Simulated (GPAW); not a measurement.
## Optical response of Be2C

Wanted: where Be2C starts to absorb, how strongly, and its refractive index. The cell comes from an older database entry, whose edges can differ from later determinations, mostly by under a per cent.

Main program and level: GPAW 26.7.0; DFT, PBE, plane-wave PAW (GPAW data sets), scalar-relativistic, RPA, optical limit.

The database entry behind the starting cell differs from later determinations by our own check (0.1 to 0.3 % short, probably kX units), so it need not match the best structure at ambient conditions.

### Step 1. Set-up

It takes space group Fm-3m (No. 225, cubic). Conventional cell: a = 4.330 Å, b = 4.330 Å, c = 4.330 Å, α = 90.00°, β = 90.00°, γ = 90.00°. Nearest to C lie 8 Be at 1.87 Å. Nearest to Be lie 4 C at 1.87 Å. Farther neighbours are not listed.

Structure file:

```
C Be
1.0
     0.00000    2.16500    2.16500
     2.16500    0.00000    2.16500
     2.16500    2.16500    0.00000
C Be
1 2
Cartesian
  0.0000 0.0000 0.0000
  3.2475 3.2475 3.2475
  1.0825 1.0825 1.0825
```

### Step 2. Ground state

The self-consistent density comes first; it also tells whether there is a gap, which decides the occupations and the need for a Drude term.

This step: DFT, PBE, plane-wave PAW (GPAW data sets), scalar-relativistic, ground state (GPAW 26.7.0).

Input file gs.py:

```python
from ase import Atoms
from ase.dft.bandgap import bandgap
from gpaw import GPAW, PW, FermiDirac

atoms = Atoms(['C', 'Be', 'Be'],
              cell=[[0.000000000000, 2.165000000000, 2.165000000000],
                    [2.165000000000, 0.000000000000, 2.165000000000],
                    [2.165000000000, 2.165000000000, 0.000000000000]],
              scaled_positions=[[0.000000000000, 0.000000000000, 0.000000000000],
                                [0.750000000000, 0.750000000000, 0.750000000000],
                                [0.250000000000, 0.250000000000, 0.250000000000]],
              pbc=[True, True, True])
atoms.calc = GPAW(mode=PW(500), xc='PBE', kpts={'size': (9, 9, 9), 'gamma': True},
                  occupations=FermiDirac(0.05), maxiter=150, txt='gs.txt')
print('energy (eV)', atoms.get_potential_energy())
print('Fermi level (eV)', atoms.calc.get_fermi_level())
print('valence electrons', atoms.calc.get_number_of_electrons())
print('gap (eV)', bandgap(atoms.calc, output=None)[0])
print('direct gap (eV)', bandgap(atoms.calc, direct=True, output=None)[0])
atoms.calc.write('gs.gpw')
```

Command:

```bash
$ OMP_NUM_THREADS=1 python gs.py
```

Numbers of over 12 decimals in the logs are rounded to 6 here.

Log:

```text
__  _  _
 | _ |_)|_||  |
 |__||  | ||/\| - 26.7.0

Versions:
  Python: 3.12.14
  ASE:    3.29.0
  Numpy:  2.5.5
  Scipy:  1.18.1
  Libxc:  7.0.0

Input parameters:
  mode=PW(ecut=500.0),
  kpts=MonkhorstPack(size=(9, 9, 9), gamma=True),
  maxiter=150,
  occupations=Occupations(name='fermi-dirac', width=0.05, fixmagmom=False),
  xc=XC(name='PBE')

Diagonalizing LCAO Hamiltonian
Converting LCAO to pw mode

                 Be

          Be

       C

Atoms  # Å, Bohr magnetons
|   | symbol |        x |        y |        z |    initial magnetic moments |
| 0 |      C | 0.000000 | 0.000000 | 0.000000 | ( 0.0000,  0.0000,  0.0000) |
| 1 |     Be | 3.247500 | 3.247500 | 3.247500 | ( 0.0000,  0.0000,  0.0000) |
| 2 |     Be | 1.082500 | 1.082500 | 1.082500 | ( 0.0000,  0.0000,  0.0000) |

Unit cell  # Å
| periodic |        x |        y |        z |  lengths |    angles |
|      yes | 0.000000 | 2.165000 | 2.165000 | 3.061772 | 60.000000 |
|      yes | 2.165000 | 0.000000 | 2.165000 | 3.061772 | 60.000000 |
|      yes | 2.165000 | 2.165000 | 0.000000 | 3.061772 | 60.000000 |

Number of symmetries: 48
Symmetry operations  # r_c * U_cc + t_c -> r_c
|    | kind |            matrix            |
|  0 |  σ   |  1, 0, 0,  1, 0,-1,  1,-1, 0 |
|  1 |  C2  |  1, 0, 0,  1,-1, 0,  1, 0,-1 |
|  2 |  E   |  1, 0, 0,  0, 1, 0,  0, 0, 1 |
|  3 |  σ   |  1, 0, 0,  0, 0, 1,  0, 1, 0 |
|  4 |  C4  |  1, 0,-1,  1, 0, 0,  1,-1, 0 |
|  5 |  S6  |  1, 0,-1,  1,-1, 0,  1, 0, 0 |
|  6 |  σ   |  1, 0,-1,  0, 1,-1,  0, 0,-1 |
|  7 |  C3  |  1, 0,-1,  0, 0,-1,  0, 1,-1 |
|  8 |  S6  |  1,-1, 0,  1, 0, 0,  1, 0,-1 |
|  9 |  C4  |  1,-1, 0,  1, 0,-1,  1, 0, 0 |
| 10 |  C3  |  1,-1, 0,  0,-1, 1,  0,-1, 0 |
| 11 |  σ   |  1,-1, 0,  0,-1, 0,  0,-1, 1 |
| 12 |  σ   |  0, 1, 0,  1, 0, 0,  0, 0, 1 |
| 13 |  C4  |  0, 1, 0,  0, 1,-1, -1, 1, 0 |
| 14 |  C3  |  0, 1, 0,  0, 0, 1,  1, 0, 0 |
| 15 |  S6  |  0, 1, 0, -1, 1, 0,  0, 1,-1 |
| 16 |  C2  |  0, 1,-1,  1, 0,-1,  0, 0,-1 |
| 17 |  σ   |  0, 1,-1,  0, 1, 0, -1, 1, 0 |
| 18 |  S4  |  0, 1,-1,  0, 0,-1,  1, 0,-1 |
| 19 |  C4  |  0, 1,-1, -1, 1, 0,  0, 1, 0 |
| 20 |  C3  |  0, 0, 1,  1, 0, 0,  0, 1, 0 |
| 21 |  σ   |  0, 0, 1,  0, 1, 0,  1, 0, 0 |
| 22 |  S6  |  0, 0, 1,  0,-1, 1, -1, 0, 1 |
| 23 |  C4  |  0, 0, 1, -1, 0, 1,  0,-1, 1 |
| 24 |  S4  |  0, 0,-1,  1, 0,-1,  0, 1,-1 |
| 25 |  C3  |  0, 0,-1,  0, 1,-1,  1, 0,-1 |
| 26 |  C2  |  0, 0,-1,  0,-1, 0, -1, 0, 0 |
| 27 |  S6  |  0, 0,-1, -1, 0, 0,  0,-1, 0 |
| 28 |  S4  |  0,-1, 1,  1,-1, 0,  0,-1, 0 |
| 29 |  C4  |  0,-1, 1,  0, 0, 1, -1, 0, 1 |
| 30 |  C2  |  0,-1, 1,  0,-1, 0,  1,-1, 0 |
| 31 |  σ   |  0,-1, 1, -1, 0, 1,  0, 0, 1 |
| 32 |  C3  |  0,-1, 0,  1,-1, 0,  0,-1, 1 |
| 33 |  S6  |  0,-1, 0,  0, 0,-1, -1, 0, 0 |
| 34 |  S4  |  0,-1, 0,  0,-1, 1,  1,-1, 0 |
| 35 |  C2  |  0,-1, 0, -1, 0, 0,  0, 0,-1 |
| 36 |  C2  | -1, 1, 0,  0, 1, 0,  0, 1,-1 |
| 37 |  S6  | -1, 1, 0,  0, 1,-1,  0, 1, 0 |
| 38 |  S4  | -1, 1, 0, -1, 0, 1, -1, 0, 0 |
| 39 |  C3  | -1, 1, 0, -1, 0, 0, -1, 0, 1 |
| 40 |  S6  | -1, 0, 1,  0, 0, 1,  0,-1, 1 |
| 41 |  C2  | -1, 0, 1,  0,-1, 1,  0, 0, 1 |
| 42 |  C3  | -1, 0, 1, -1, 1, 0, -1, 0, 0 |
| 43 |  S4  | -1, 0, 1, -1, 0, 0, -1, 1, 0 |
| 44 |  C2  | -1, 0, 0,  0, 0,-1,  0,-1, 0 |
| 45 |  i   | -1, 0, 0,  0,-1, 0,  0, 0,-1 |
| 46 |  σ   | -1, 0, 0, -1, 1, 0, -1, 0, 1 |
| 47 |  C2  | -1, 0, 0, -1, 0, 1, -1, 1, 0 |

BZ-sampling:
  Number of BZ points: 729
  Number of IBZ points: 35

  Monkhorst-Pack size: [9, 9, 9]
  Monkhorst-Pack shift: [0, 0, 0]

K-points  # in reciprocal-cell coordinates
|     |                                coordinates |     weight |
|   0 | (  0.00000000,   0.00000000,   0.00000000) | 0.00137174 |
|   1 | (  0.11111111,   0.11111111,   0.00000000) | 0.00823045 |
|   2 | (  0.11111111,   0.11111111,   0.11111111) | 0.01097394 |
|   3 | (  0.22222222,   0.11111111,   0.11111111) | 0.01646091 |
|   4 | (  0.22222222,   0.22222222,   0.00000000) | 0.00823045 |
|   5 | (  0.22222222,   0.22222222,   0.11111111) | 0.03292181 |
|   6 | (  0.22222222,   0.22222222,   0.22222222) | 0.01097394 |
|   7 | (  0.33333333,   0.22222222,   0.11111111) | 0.03292181 |
|   8 | (  0.33333333,   0.22222222,   0.22222222) | 0.03292181 |
|   9 | (  0.33333333,   0.33333333,  -0.33333333) | 0.01646091 |
| ... |                                            |            |
|  34 | (  0.44444444,   0.44444444,   0.44444444) | 0.01097394 |

Plane wave coefficients: 534
Cutoff: 500.0 eV

Spin-components: 1 (collinear spins)
Bands:           9
Projectors:      11
Spin-degeneracy: 2
Datatype:        complex128

Parallelization:
  kpt:    1
  domain: 1
  band:   1

Density:
  Valence electrons: 8.0
  Components: 1
  Grid points: [16 16 16]
  Charge: 0.0  # |e|

Potential:
  Grid points: [16 16 16]

species:
  C:
    name:    Carbon
    id:
    Z:       6.0
    valence: 4
    core:    2
    charge:  0.0  # [|e|]
    compensation charges:
      type: gauss
      rc: 0.20  # [Å]
      lmax: 2
    cutoffs:
      filter: 1.14  # [Å]
      core: 1.14  # [Å]
    projectors
    | kind |    occ | energy [eV] | rcut [Å] |
    |   2s |  2.000 |     -13.751 |    0.635 |
    |   2p |  2.000 |      -5.284 |    0.635 |
    |    s |        |      13.461 |    0.635 |
    |    p |        |      21.927 |    0.635 |
    |    d |        |       0.000 |    0.635 |

    Using partial waves for C as LCAO basis

  Be:
    name:    Beryllium
    id:
    Z:       4.0
    valence: 2
    core:    2
    charge:  0.0  # [|e|]
    compensation charges:
      type: gauss
      rc: 0.25  # [Å]
      lmax: 2
    cutoffs:
      filter: 1.42  # [Å]
      core: 1.77  # [Å]
    projectors
    | kind |    occ | energy [eV] | rcut [Å] |
    |   2s |  2.000 |      -5.610 |    0.794 |
    |   2p |  0.000 |      -2.018 |    0.794 |
    |    s |        |      21.602 |    0.794 |

    Using partial waves for Be as LCAO basis

Reference energy: -1823.998063  # eV

eigensolver:
  PPCG
  Converge bands: occupied
  niter=2

density mixing:
  MSR1-Mixer
  Pratt-step length: 0.05
  Maximum mixing coefficient: 0.75
  Old densities: 10
  SVD Regularization: 0.005
  Good broyden scale: 1.0
  Trust region scale: 1.0
  Backstep threshold: 4.0
  History deletion threshold: 6.0
  Fourier metric: weight=20.0, sigma=0.015

occupation numbers:
  Fermi-Dirac:
    width: 0.0500  # eV

poisson solver:
  ecut: 4000.0  # eV

xc functional:
  name: PBE with 2 nearest neighbor stencil

convergence criteria:
- Maximum [total energy] change in last 3 cyles: 0.0005 eV / valence electron
- Maximum integral of absolute [dens]ity change: 0.0001 electrons / valence electron
- Maximum integral of absolute [eigenst]ate change: 4e-08 eV^2 / valence electron
maximum number of iterations: 150

SCF iterations
|iter     |      energy | eigst |  dens |
|iter:   1||  -18.108528 | -0.01 |       |
|iter:   2||  -17.907848 | -2.49 | -0.69 |
|iter:   3||  -17.236287 | -1.24 | -0.74 |
|iter:   4||  -17.240635 | -3.31 | -1.38 |
|iter:   5||  -17.243076 | -3.93 | -1.76 |
|iter:   6||  -17.243098c| -5.93 | -2.99 |
|iter:   7||  -17.243101c| -7.46c| -3.44 |
|iter:   8||  -17.243101c| -8.49c| -4.93c|

Converged in 8 steps
SCF loop duration: 2.160 s (0.270 s/step)
Energy contributions relative to reference atoms: (reference = -1823.998063)

Energy contributions:
  Kinetic:          15.739488
  Coulomb:         -11.318252
  Zero:             -0.104656
  External:          0.000000
  Xc:              -21.559681
  Entropy:          -0.000000
  Spinorbit:         0.000000
  ----------------------------
  Free energy:     -17.243101
  Extrapolated:    -17.243101

dipole moment: (-8.564413, -8.564413, -8.564413)  # |e|*Ang

Fermi level: 9.398
Eigenvalues  # (at kpt = [0.000, 0.000, 0.000])
| band index |      eig [eV] | occ [0-2] |
|          0 |        -6.303 |     2.000 |
|          1 |         8.762 |     2.000 |
|          2 |         8.762 |     2.000 |
|          3 |         8.762 |     2.000 |
|          4 |        12.872 |     0.000 |
|          5 |        12.872 |     0.000 |
|          6 |        12.872 |     0.000 |
|          7 |        15.478 |     0.000 |
|          8 |        21.954 |     0.000 |

Gap: 1.305 eV
Transition (v -> c):
  (s=0, k=0, n=3, [0.00, 0.00, 0.00]) -> (s=0, k=30, n=4, [0.44, 0.44, 0.00])
Direct/indirect transitions are different
Direct gap: 4.109 eV
Transition at: (s=0, k=0, n=3, [0.00, 0.00, 0.00])

--- standard output ---
energy (eV) -17.243101
Fermi level (eV) 9.397582
valence electrons 8.0
gap (eV) 1.304734
direct gap (eV) 4.109404
```

Run time: 3.8 s. Hardware: 1 thread of Arm Neoverse V2, shared host; peak memory 0.12 GiB.

This step gave:

| Quantity | Value |
| --- | --- |
| energy | -17.24 eV |
| Fermi energy | 9.398 eV |
| gap on the k-mesh | 1.305 eV |
| direct gap on the mesh | 4.109 eV |
| electrons | 8 |

There is a gap, 1.30 eV on this mesh (points off the mesh can give less), so no carriers' term is needed.

### Step 3. Bands for the response

At the fixed density, many empty bands are solved on the mesh of the response, since the spectrum sums over them.

This step: DFT, PBE, plane-wave PAW (GPAW data sets), scalar-relativistic, bands at fixed density (GPAW 26.7.0).

Input file nscf.py:

```python
from ase.dft.bandgap import bandgap
from gpaw import GPAW, FermiDirac

calc = GPAW('gs.gpw').fixed_density(kpts={'size': (12, 12, 12), 'gamma': True}, nbands=23, convergence={'bands': 17},
                                    occupations=FermiDirac(0.001), txt='nscf.txt')
print('gap (eV)', bandgap(calc, output=None)[0])
print('direct gap (eV)', bandgap(calc, direct=True, output=None)[0])
print('top band over the Fermi level (eV)', min(calc.get_eigenvalues(kpt=k)[16] for k in range(len(calc.get_ibz_k_points()))) - calc.get_fermi_level())
calc.write('full.gpw', mode='all')
```

Command:

```bash
$ OMP_NUM_THREADS=1 python nscf.py
```

Log:

```text
Diagonalizing LCAO Hamiltonian
Converting LCAO to pw mode
convergence criteria:
- Maximum integral of absolute [eigenst]ate change: 4e-08 eV^2 / valence electron
maximum number of iterations: 150

SCF iterations
|iter     |      energy | eigst |  dens |
|iter:   1||             | +2.60 |       |
|iter:   2||             | +0.97 |       |
|iter:   3||             | -1.17 |       |
|iter:   4||             | -2.67 |       |
|iter:   5||             | -4.55 |       |
|iter:   6||             | -5.99 |       |
|iter:   7||             | -7.36 |       |
|iter:   8||             | -8.08c|       |
SCF steps: 8
  __  _  _
 | _ |_)|_||  |
 |__||  | ||/\| - 26.7.0

Versions:
  Python: 3.12.14
  ASE:    3.29.0
  Numpy:  2.5.5
  Scipy:  1.18.1
  Libxc:  7.0.0

Input parameters:
  mode=PW(ecut=500.0),
  convergence={'bands': 17},
  gpts=array([16, 16, 16]),
  kpts=MonkhorstPack(size=(12, 12, 12), gamma=True),
  maxiter=150,
  nbands=23,
  occupations=Occupations(name='fermi-dirac', width=0.001, fixmagmom=False),
  parallel={},
  xc=XC(name='PBE')

--- standard output ---
gap (eV) 1.161499
direct gap (eV) 4.109404
top band over the Fermi level (eV) 26.146369
```

It took 11 s on 1 thread; peak memory 0.15 GiB.

This step gave:

| Quantity | Value |
| --- | --- |
| gap on the k-mesh | 1.161 eV |

### Step 4. Dielectric function, RPA

Local fields let the induced charge screen the field inside the cell, which as a rule lowers ε, most along directions where the density is uneven.

This step: DFT, PBE, plane-wave PAW (GPAW data sets), scalar-relativistic, RPA, optical limit (GPAW 26.7.0).

Input file df.py:

```python
from gpaw.response.df import DielectricFunction

df = DielectricFunction('full.gpw', frequencies={'type': 'nonlinear', 'domega0': 0.03, 'omega2': 8},
                        ecut=60,
                        eta=0.15,
                        nbands=17,
                        txt='df.txt')
for direction in ['x']:
    df.get_dielectric_function(xc='RPA', direction=direction, filename=f'df_{direction}.csv')
```

Command:

```bash
$ OMP_NUM_THREADS=1 python df.py
```

Log:

```text
Using integrator: PointIntegrator
NonLinearFrequencyDescriptor(from 0.000 to 49.845 eV, 465 points)
Nonperiodic BCs:  [False False False]
Using integrator: PointIntegrator
NonLinearFrequencyDescriptor(from 0.000 to 49.845 eV, 465 points)
Nonperiodic BCs:  [False False False]

Calculating chi0 body with:
    Ground state adapter containing:
    Number of spins: 1
    Number of kpoints: 1728
    Number of irreducible kpoints: 72
    Number of completely occupied states: 4
    Number of partially occupied states: 4

    Linear response parametrization:
    q_c: [0.0, 0.0, 0.0]
    Number of frequency points: 465
    Planewave cutoff: 60.0
    Number of bands: 17
    Number of planewaves: 15
    Broadening (eta): 0.15

Integrating chi0 body.

Symmetries of q_c:
    Direct symmetries (Uq -> q): 48
    Indirect symmetries (TUq -> q): 0
In total 48 allowed symmetries.

72 groups of equivalent kpoints. 95.833333% reduction.

Integral kind: spectral function

Calculating chi0 optical extensions with:
    Ground state adapter containing:
    Number of spins: 1
    Number of kpoints: 1728
    Number of irreducible kpoints: 72
    Number of completely occupied states: 4
    Number of partially occupied states: 4

    Linear response parametrization:
    Number of frequency points: 465
    Planewave cutoff: 60.0
    Number of bands: 17
    Number of planewaves: 15
    Broadening (eta): 0.15
Integrating chi0 head and wings.

Symmetries of q_c:
    Direct symmetries (Uq -> q): 48
    Indirect symmetries (TUq -> q): 0
In total 48 allowed symmetries.

72 groups of equivalent kpoints. 95.833333% reduction.

Integral kind: spectral function wings
```

Run time: 2.7 s. Hardware: 1 thread; peak memory 0.17 GiB.

This step gave:

```
electronic dielectric constant ε∞, mean over x, y and z (by symmetry where fewer were run) : 6.640
main peak of Im epsilon, first axis                                                        : 7.310 eV
```

[end of part 1 of 2]

[Machine, clock and banner lines and Python warnings are left out of the logs.]

[Logs are printed without paths, hosts, clocks, repeated set-up lines and the standing remarks that a program may print on its own settings, such as how far it seeks lower states.]

[Hosts, paths, dates, database ids (printed as entryN), source tags and the programs' standing remarks are cut or masked in the printed files.]
